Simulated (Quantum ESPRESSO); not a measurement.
# Bands by layer and vacuum level of bilayer T-PtS2, part 5 of 5

Wanted: the bands by layer, the work function or ionisation potential, and valence spectra of bilayer T-PtS2.

Quantum ESPRESSO 7.5; DFT, PBEsol, plane waves, ultrasoft GBRV pseudopotentials, scalar-relativistic (the session's first sound run).

So far, gap on the k-mesh (eV): step 2 (relaxation) 0.976; step 3 (self-consistent run) 0.657; step 6 (with spin–orbit coupling: self-consistent run) 0.702.

**8. With spin–orbit coupling**

Level of this step: DFT, PBEsol, plane waves, norm-conserving PseudoDojo pseudopotentials, with spin-orbit coupling (Quantum ESPRESSO).

The bands are solved at chosen points on the fixed potential.

bands.in reads:

```
&control
  calculation = 'bands'
  prefix = 'pes'
  outdir = './tmp'
  pseudo_dir = './pp'
  verbosity = 'high'
/
&system
  ibrav = 0
  nat = 6
  ntyp = 2
  ecutwfc = 84.0
  ecutrho = 336.0
  occupations = 'smearing'
  nbnd = 76
  smearing = 'fd'
  degauss = 0.00147
  noncolin = .true.
  lspinorb = .true.
/
&electrons
  conv_thr = 3.6e-08
  mixing_beta = 0.3
  electron_maxstep = 120
  mixing_mode = 'local-TF'
  diago_full_acc = .true.
/
ATOMIC_SPECIES
S 32.0600 S.upf
Pt 195.0840 Pt.upf
CELL_PARAMETERS angstrom
 3.543200190 0.000000000 0.000000000
 -1.771600100 3.068499950 0.000000000
 0.000000000 0.000000000 22.326416590
ATOMIC_POSITIONS crystal
S 0.333333330 0.666666670 0.653988250
Pt 0.000000000 0.000000000 0.599279930
S 0.666666670 0.333333330 0.546079190
S 0.333333330 0.666666670 0.453920810
Pt 0.000000000 0.000000000 0.400720070
S 0.666666670 0.333333330 0.346011750
K_POINTS crystal
61
 0.33333333 0.33333333 0.00000000 1
 0.31666667 0.31666667 0.00000000 1
 0.30000000 0.30000000 0.00000000 1
 0.28333333 0.28333333 0.00000000 1
 0.26666667 0.26666667 0.00000000 1
 0.25000000 0.25000000 0.00000000 1
 ! [... 53 more points ...]
 0.34166667 0.31666667 0.00000000 1
 0.33333333 0.33333333 0.00000000 1
```

The run is started by

```sh
> OMP_NUM_THREADS=1 mpirun -n 4 pw.x -nk 4 -in bands.in > bands.out
```

Log:

```text
[banner, memory and clock lines left out]
Program PWSCF v.7.5 starts

          URL

     Atomic positions and unit cell read from directory:
     ./tmp/pes.save/

     Message from routine setup:
     using ibrav=0 with symmetry is DISCOURAGED, use correct ibrav instead

     G-vector sticks info

     bravais-lattice index     =            0
     lattice parameter (alat)  =       6.6957  a.u.
     unit-cell volume          =    1638.0888 (a.u.)^3
     number of atoms/cell      =            6
     number of atomic types    =            2
     number of electrons       =        60.00
     number of Kohn-Sham states=           76
     kinetic-energy cutoff     =      84.0000  Ry
     charge density cutoff     =     336.0000  Ry
     Exchange-correlation= PBESOL
                           (   1   4  10   8   0   0   0)
     Non magnetic calculation with spin-orbit

     celldm(1)=   6.695678  celldm(2)=   0.000000  celldm(3)=   0.000000
     celldm(4)=   0.000000  celldm(5)=   0.000000  celldm(6)=   0.000000

     crystal axes: (cart. coord. in units of alat)
               a(1) = (   1.000000   0.000000   0.000000 )
               a(2) = (  -0.500000   0.866025   0.000000 )
               a(3) = (   0.000000   0.000000   6.301201 )

     reciprocal axes: (cart. coord. in units 2 pi/alat)
               b(1) = (  1.000000  0.577351 -0.000000 )
               b(2) = (  0.000000  1.154701  0.000000 )
               b(3) = (  0.000000 -0.000000  0.158700 )

     PseudoPot. # 1 for S  read from file:
     ./pp/S.upf
     Pseudo is Norm-conserving + core correction, Zval =  6.0
     Generated using ONCVPSP code by D. R. Hamann
     Using radial grid of 1146 points, 10 beta functions with:
                l(1) =   0
                l(2) =   0
                l(3) =   1
                l(4) =   1
                l(5) =   1
                l(6) =   1
                l(7) =   2
                l(8) =   2
                l(9) =   2
               l(10) =   2

     PseudoPot. # 2 for Pt read from file:
     ./pp/Pt.upf
     Pseudo is Norm-conserving + core correction, Zval = 18.0
     Generated using ONCVPSP code by D. R. Hamann
     Using radial grid of 1358 points, 14 beta functions with:
                l(1) =   0
                l(2) =   0
                l(3) =   1
                l(4) =   1
                l(5) =   1
                l(6) =   1
                l(7) =   2
                l(8) =   2
                l(9) =   2
               l(10) =   2
               l(11) =   3
               l(12) =   3
               l(13) =   3
               l(14) =   3

     atomic species   valence    mass     pseudopotential
     S                 6.00    32.06000     S ( 1.00)
     Pt               18.00   195.08400     Pt( 1.00)

     12 Sym. Ops., with inversion, found

                                    s                        frac. trans.

      isym =  1     identity

 cryst.   s( 1) = (     1          0          0      )
                  (     0          1          0      )
                  (     0          0          1      )

 cart.    s( 1) = (  1.0000000  0.0000000  0.0000000 )
                  (  0.0000000  1.0000000  0.0000000 )
                  (  0.0000000  0.0000000  1.0000000 )

      isym =  2     180 deg rotation - cart. axis [1,0,0]

 cryst.   s( 2) = (     1          0          0      )
                  (    -1         -1          0      )
                  (     0          0         -1      )

 cart.    s( 2) = (  1.0000000  0.0000000  0.0000000 )
                  (  0.0000000 -1.0000000  0.0000000 )
                  (  0.0000000  0.0000000 -1.0000000 )

      isym =  3     120 deg rotation - cryst. axis [0,0,1]

 cryst.   s( 3) = (     0          1          0      )
                  (    -1         -1          0      )
                  (     0          0          1      )

 cart.    s( 3) = ( -0.5000000 -0.8660258  0.0000000 )
                  (  0.8660250 -0.5000000  0.0000000 )
                  (  0.0000000  0.0000000  1.0000000 )

      isym =  4     120 deg rotation - cryst. axis [0,0,-1]

 cryst.   s( 4) = (    -1         -1          0      )
                  (     1          0          0      )
                  (     0          0          1      )

 cart.    s( 4) = ( -0.5000000  0.8660258  0.0000000 )
                  ( -0.8660250 -0.5000000  0.0000000 )
                  (  0.0000000  0.0000000  1.0000000 )

      isym =  5     180 deg rotation - cryst. axis [0,1,0]

 cryst.   s( 5) = (    -1         -1          0      )
[...]
cart.    s( 5) = ( -0.5000000 -0.8660258  0.0000000 )
[...]
isym =  6     180 deg rotation - cryst. axis [1,1,0]

 cryst.   s( 6) = (     0          1          0      )
[...]
cart.    s( 6) = ( -0.5000000  0.8660258  0.0000000 )
[...]
isym =  7     inversion

 cryst.   s( 7) = (    -1          0          0      )
[...]
cart.    s( 7) = ( -1.0000000 -0.0000000  0.0000000 )
[...]
isym =  8     inv. 180 deg rotation - cart. axis [1,0,0]

 cryst.   s( 8) = (    -1          0          0      )
[...]
cart.    s( 8) = ( -1.0000000 -0.0000000  0.0000000 )
[...]
isym =  9     inv. 120 deg rotation - cryst. axis [0,0,1]

 cryst.   s( 9) = (     0         -1          0      )
[...]
cart.    s( 9) = (  0.5000000  0.8660258  0.0000000 )
[...]
isym = 10     inv. 120 deg rotation - cryst. axis [0,0,-1]

 cryst.   s(10) = (     1          1          0      )
[...]
cart.    s(10) = (  0.5000000 -0.8660258  0.0000000 )
[...]
isym = 11     inv. 180 deg rotation - cryst. axis [0,1,0]

 cryst.   s(11) = (     1          1          0      )
                  (     0         -1          0      )
                  (     0          0          1      )

 cart.    s(11) = (  0.5000000  0.8660258  0.0000000 )
                  (  0.8660250 -0.5000000  0.0000000 )
                  (  0.0000000  0.0000000  1.0000000 )

      isym = 12     inv. 180 deg rotation - cryst. axis [1,1,0]

 cryst.   s(12) = (     0         -1          0      )
                  (    -1          0          0      )
                  (     0          0          1      )

 cart.    s(12) = (  0.5000000 -0.8660258  0.0000000 )
                  ( -0.8660250 -0.5000000  0.0000000 )
                  (  0.0000000  0.0000000  1.0000000 )

   Cartesian axes

     site n.     atom                  positions (alat units)
         1        S      tau(   1) = (  -0.0000000   0.5773500   4.1209114  )
[...]
k(    9) = (   0.2000000   0.3464103   0.0000000), wk =   0.0163934
        k(   10) = (   0.1833333   0.3175428   0.0000000), wk =   0.0163934
        k(   11) = (   0.1666667   0.2886753   0.0000000), wk =   0.0163934
        k(   12) = (   0.1500000   0.2598077   0.0000000), wk =   0.0163934
        k(   13) = (   0.1333333   0.2309402   0.0000000), wk =   0.0163934
        k(   14) = (   0.1166667   0.2020727   0.0000000), wk =   0.0163934
        k(   15) = (   0.1000000   0.1732052   0.0000000), wk =   0.0163934
        k(   16) = (   0.0833333   0.1443376   0.0000000), wk =   0.0163934
[...]
cryst. coord.
[...]
k(   54) = (   0.3916667   0.2166667   0.0000000), wk =   0.0163934
        k(   55) = (   0.3833333   0.2333333   0.0000000), wk =   0.0163934
        k(   56) = (   0.3750000   0.2500000   0.0000000), wk =   0.0163934
        k(   57) = (   0.3666667   0.2666667   0.0000000), wk =   0.0163934
        k(   58) = (   0.3583333   0.2833333   0.0000000), wk =   0.0163934
        k(   59) = (   0.3500000   0.3000000   0.0000000), wk =   0.0163934
        k(   60) = (   0.3416667   0.3166667   0.0000000), wk =   0.0163934
        k(   61) = (   0.3333333   0.3333333   0.0000000), wk =   0.0163934

     Dense  grid:   170617 G-vectors     FFT dimensions: (  40,  40, 250)

     Dynamical RAM for                 wfc:      49.39 MB

     Dynamical RAM for     wfc (w. buffer):      49.39 MB

     Dynamical RAM for           str. fact:       5.21 MB

     Dynamical RAM for           local pot:       0.00 MB

     Dynamical RAM for          nlocal pot:      84.49 MB

     Dynamical RAM for                qrad:      20.60 MB

     Dynamical RAM for          rho,v,vnew:      67.86 MB

     Dynamical RAM for           G-vectors:      11.06 MB

     Dynamical RAM for          h,s,v(r/c):       1.06 MB

     Dynamical RAM for          <psi|beta>:       0.60 MB

     Dynamical RAM for                 psi:      98.79 MB

     Dynamical RAM for                hpsi:      98.79 MB

     Dynamical RAM for      wfcinit/wfcrot:      74.22 MB

     The potential is recalculated from file :
     ./tmp/pes.save/charge-density

     Starting wfcs are   72 randomized atomic wfcs +    4 random wfcs

     Band Structure Calculation
     Davidson diagonalization with overlap

     Computing kpt #:     1  of    16 on this pool

     Computing kpt #:     2  of    16 on this pool

     Computing kpt #:     3  of    16 on this pool

     Computing kpt #:     4  of    16 on this pool

     Computing kpt #:     5  of    16 on this pool

     Computing kpt #:     6  of    16 on this pool

     Computing kpt #:     7  of    16 on this pool

     Computing kpt #:     8  of    16 on this pool

     Computing kpt #:     9  of    16 on this pool

     Computing kpt #:    10  of    16 on this pool

     Computing kpt #:    11  of    16 on this pool

     Computing kpt #:    12  of    16 on this pool

     Computing kpt #:    13  of    16 on this pool

     Computing kpt #:    14  of    16 on this pool

     Computing kpt #:    15  of    16 on this pool

     Computing kpt #:    16  of    16 on this pool

     ethr =  6.00E-11,  avg # of iterations = 59.8

     End of band structure calculation

          k = 0.3333 0.5774 0.0000 ( 21258 PWs)   bands (ev):

   -97.4404 -97.4404 -97.4404 -97.4404 -62.7341 -62.7341 -62.7341 -62.7341
   -47.7632 -47.7632 -47.7629 -47.7629 -47.6735 -47.6735 -47.6733 -47.6733
   -11.5347 -11.5347 -11.4513 -11.4513 -11.1455 -11.1455 -11.0642 -11.0642
    -5.0754  -5.0754  -4.9627  -4.9627  -4.7817  -4.7817  -4.4969  -4.4969
    -4.3509  -4.3509  -4.1961  -4.1961  -2.8765  -2.8765  -2.6841  -2.6841
    -2.4561  -2.4561  -2.3101  -2.3101  -1.9983  -1.9983  -1.6211  -1.6211
    -1.5345  -1.5345  -0.7465  -0.7465  -0.0634  -0.0634   0.1810   0.1810
     0.3745   0.3745   0.5646   0.5646   2.8436   2.8436   3.0087   3.0087
     4.0874   4.0874   4.1505   4.1505   7.3407   7.3407   8.7373   8.7373
     9.7633   9.7633   9.9666   9.9666

          k = 0.3167 0.5485 0.0000 ( 21274 PWs)   bands (ev):

   -97.4404 -97.4404 -97.4404 -97.4404 -62.7341 -62.7341 -62.7341 -62.7341
   -47.7632 -47.7632 -47.7629 -47.7629 -47.6735 -47.6735 -47.6732 -47.6732
   -11.5652 -11.5652 -11.4303 -11.4303 -11.1500 -11.1500 -11.0694 -11.0694
    -5.1010  -5.1010  -4.9758  -4.9758  -4.8077  -4.8077  -4.4929  -4.4929
    -4.2798  -4.2798  -4.1549  -4.1549  -2.8827  -2.8827  -2.7082  -2.7082
    -2.5039  -2.5039  -2.3333  -2.3333  -1.9214  -1.9214  -1.5999  -1.5999
    -1.5079  -1.5079  -0.7648  -0.7648  -0.0775  -0.0775   0.1555   0.1555
[...]
9.6475   9.6475   9.9453   9.9453

          k = 0.3000 0.5196 0.0000 ( 21286 PWs)   bands (ev):

[...]
9.4307   9.4307   9.8609   9.8609

          k = 0.2833 0.4907 0.0000 ( 21286 PWs)   bands (ev):

[...]
9.2198   9.2198   9.7468   9.7468

          k = 0.2667 0.4619 0.0000 ( 21284 PWs)   bands (ev):

[...]
9.0461   9.0461   9.5783   9.5783

          k = 0.2500 0.4330 0.0000 ( 21280 PWs)   bands (ev):

[...]
8.9156   8.9156   9.3355   9.3355

          k = 0.2333 0.4041 0.0000 ( 21274 PWs)   bands (ev):

[...]
8.8226   8.8226   9.0851   9.0851

          k = 0.2167 0.3753 0.0000 ( 21272 PWs)   bands (ev):

[...]
8.7530   8.7530   8.8441   8.8441

          k = 0.2000 0.3464 0.0000 ( 21292 PWs)   bands (ev):

[...]
8.6167   8.6167   8.6771   8.6771

          k = 0.1833 0.3175 0.0000 ( 21308 PWs)   bands (ev):

[...]
8.4080   8.4080   8.5249   8.5249

          k = 0.1667 0.2887 0.0000 ( 21286 PWs)   bands (ev):

[...]
8.2134   8.2134   8.3105   8.3105

          k = 0.1500 0.2598 0.0000 ( 21264 PWs)   bands (ev):

[...]
8.0509   8.0509   8.0977   8.0977

          k = 0.1333 0.2309 0.0000 ( 21288 PWs)   bands (ev):

[...]
7.9120   7.9120   7.9839   7.9839

          k = 0.1167 0.2021 0.0000 ( 21308 PWs)   bands (ev):

[...]
7.8777   7.8777   7.9135   7.9135

          k = 0.1000 0.1732 0.0000 ( 21319 PWs)   bands (ev):

[...]
7.7243   7.7243   7.9336   7.9336

          k = 0.0833 0.1443 0.0000 ( 21315 PWs)   bands (ev):

[...]
7.5527   7.5527   7.8902   7.8902

[...]
7.6155   7.6155   8.1073   8.1073

          k = 0.4917 0.3031 0.0000 ( 21342 PWs)   bands (ev):

[...]
7.6175   7.6175   8.1258   8.1258

          k = 0.4833 0.3175 0.0000 ( 21346 PWs)   bands (ev):

[...]
7.6237   7.6237   8.1800   8.1800

          k = 0.4750 0.3320 0.0000 ( 21336 PWs)   bands (ev):

[...]
7.6351   7.6351   8.2667   8.2667

          k = 0.4667 0.3464 0.0000 ( 21314 PWs)   bands (ev):

[...]
7.6537   7.6537   8.3811   8.3811

          k = 0.4583 0.3608 0.0000 ( 21324 PWs)   bands (ev):

[...]
7.6844   7.6844   8.5178   8.5178

          k = 0.4500 0.3753 0.0000 ( 21304 PWs)   bands (ev):

[...]
7.7372   7.7372   8.6712   8.6712

          k = 0.4417 0.3897 0.0000 ( 21310 PWs)   bands (ev):

[...]
-11.8270 -11.8270 -11.4882 -11.4882 -11.1815 -11.1815 -11.0748 -11.0748
    -5.7452  -5.7452  -5.5422  -5.5422  -4.5817  -4.5817  -4.3408  -4.3408
    -3.7293  -3.7293  -3.2676  -3.2676  -2.9788  -2.9788  -2.6045  -2.6045
    -2.2599  -2.2599  -2.0604  -2.0604  -1.5144  -1.5144  -1.3600  -1.3600
    -1.2688  -1.2688  -1.0500  -1.0500  -0.6187  -0.6187  -0.1318  -0.1318
     0.1102   0.1102   0.5804   0.5804   3.3155   3.3155   3.6249   3.6249
     3.8748   3.8748   4.4843   4.4843   7.2874   7.2874   7.3779   7.3779
     7.8250   7.8250   8.8358   8.8358

          k = 0.4333 0.4041 0.0000 ( 21306 PWs)   bands (ev):

   -97.4404 -97.4404 -97.4404 -97.4404 -62.7338 -62.7338 -62.7338 -62.7338
[... further rows ...]
```

Elapsed: 7.9 min, on 4 MPI ranks of AMD EPYC 9R45, shared host; 32 min of CPU time.

This step gave:

- gap on the path: 0.5979 eV
- least direct gap on the path: 1.055 eV
- valence top on path: 0.0082 eV

Electronic bands along the path, in eV, zero at the valence-band maximum; v1 is the highest filled band, c1 the lowest empty one:

```csv
point,v4,v3,v2,v1,c1,c2,c3,c4
K,-1.74,-1.74,-1.55,-1.55,0.73,0.73,0.90,0.90
halfway,-1.18,-1.18,-0.74,-0.74,0.80,0.80,1.19,1.19
Γ,-1.19,-1.19,-0.19,-0.19,1.67,1.67,1.93,1.93
halfway,-1.17,-1.17,-0.69,-0.69,0.70,0.70,1.29,1.29
M,-2.50,-2.50,-1.65,-1.65,1.46,1.46,1.52,1.52
halfway,-1.84,-1.84,-1.44,-1.44,1.13,1.13,1.34,1.34
K,-1.74,-1.74,-1.55,-1.55,0.73,0.73,0.90,0.90
```

On this path the gap is indirect, 0.60 eV, with the valence top between Γ and M and the conduction bottom between K and Γ. The least direct gap is 1.05 eV.

**9. Summary of results**

```yaml
ionisation_potential: 5.36 eV
electron_affinity_kohn_sham: 4.80 eV
```

The valence top of bilayer T-PtS2 lies 5.36 eV below the vacuum and the lowest empty level 4.80 eV without spin–orbit coupling (5.36 and 4.76 eV with it). The gap on the path is indirect, between two points on the line from K to Γ; with spin–orbit coupling it is indirect, from a point between Γ and M to a point between K and Γ, 0.60 eV. The in-plane lattice is the parent's, not this functional's own, and band edges are sensitive to such strain. Where the k-mesh misses a band edge that the path finds, ionisation potential and affinity are moved to the path's edges (steps: bands potential and soc potential). The affinity uses the Kohn–Sham gap, which is too small, so the true affinity is lower and the true ionisation potential usually higher.

[Logs are printed without paths, hosts, clocks, repeated set-up lines and the standing remarks that a program may print on its own settings, such as how far it seeks lower states.]

[Hosts, paths, dates, database ids (printed as entryN), source tags and the programs' standing remarks are cut or masked in the printed files.]

[Maps of the electrostatic potential energy from the unnamed code leave out the sawtooth potential of an applied field or a dipole correction, so their vacuum need not be flat; work functions include it.]
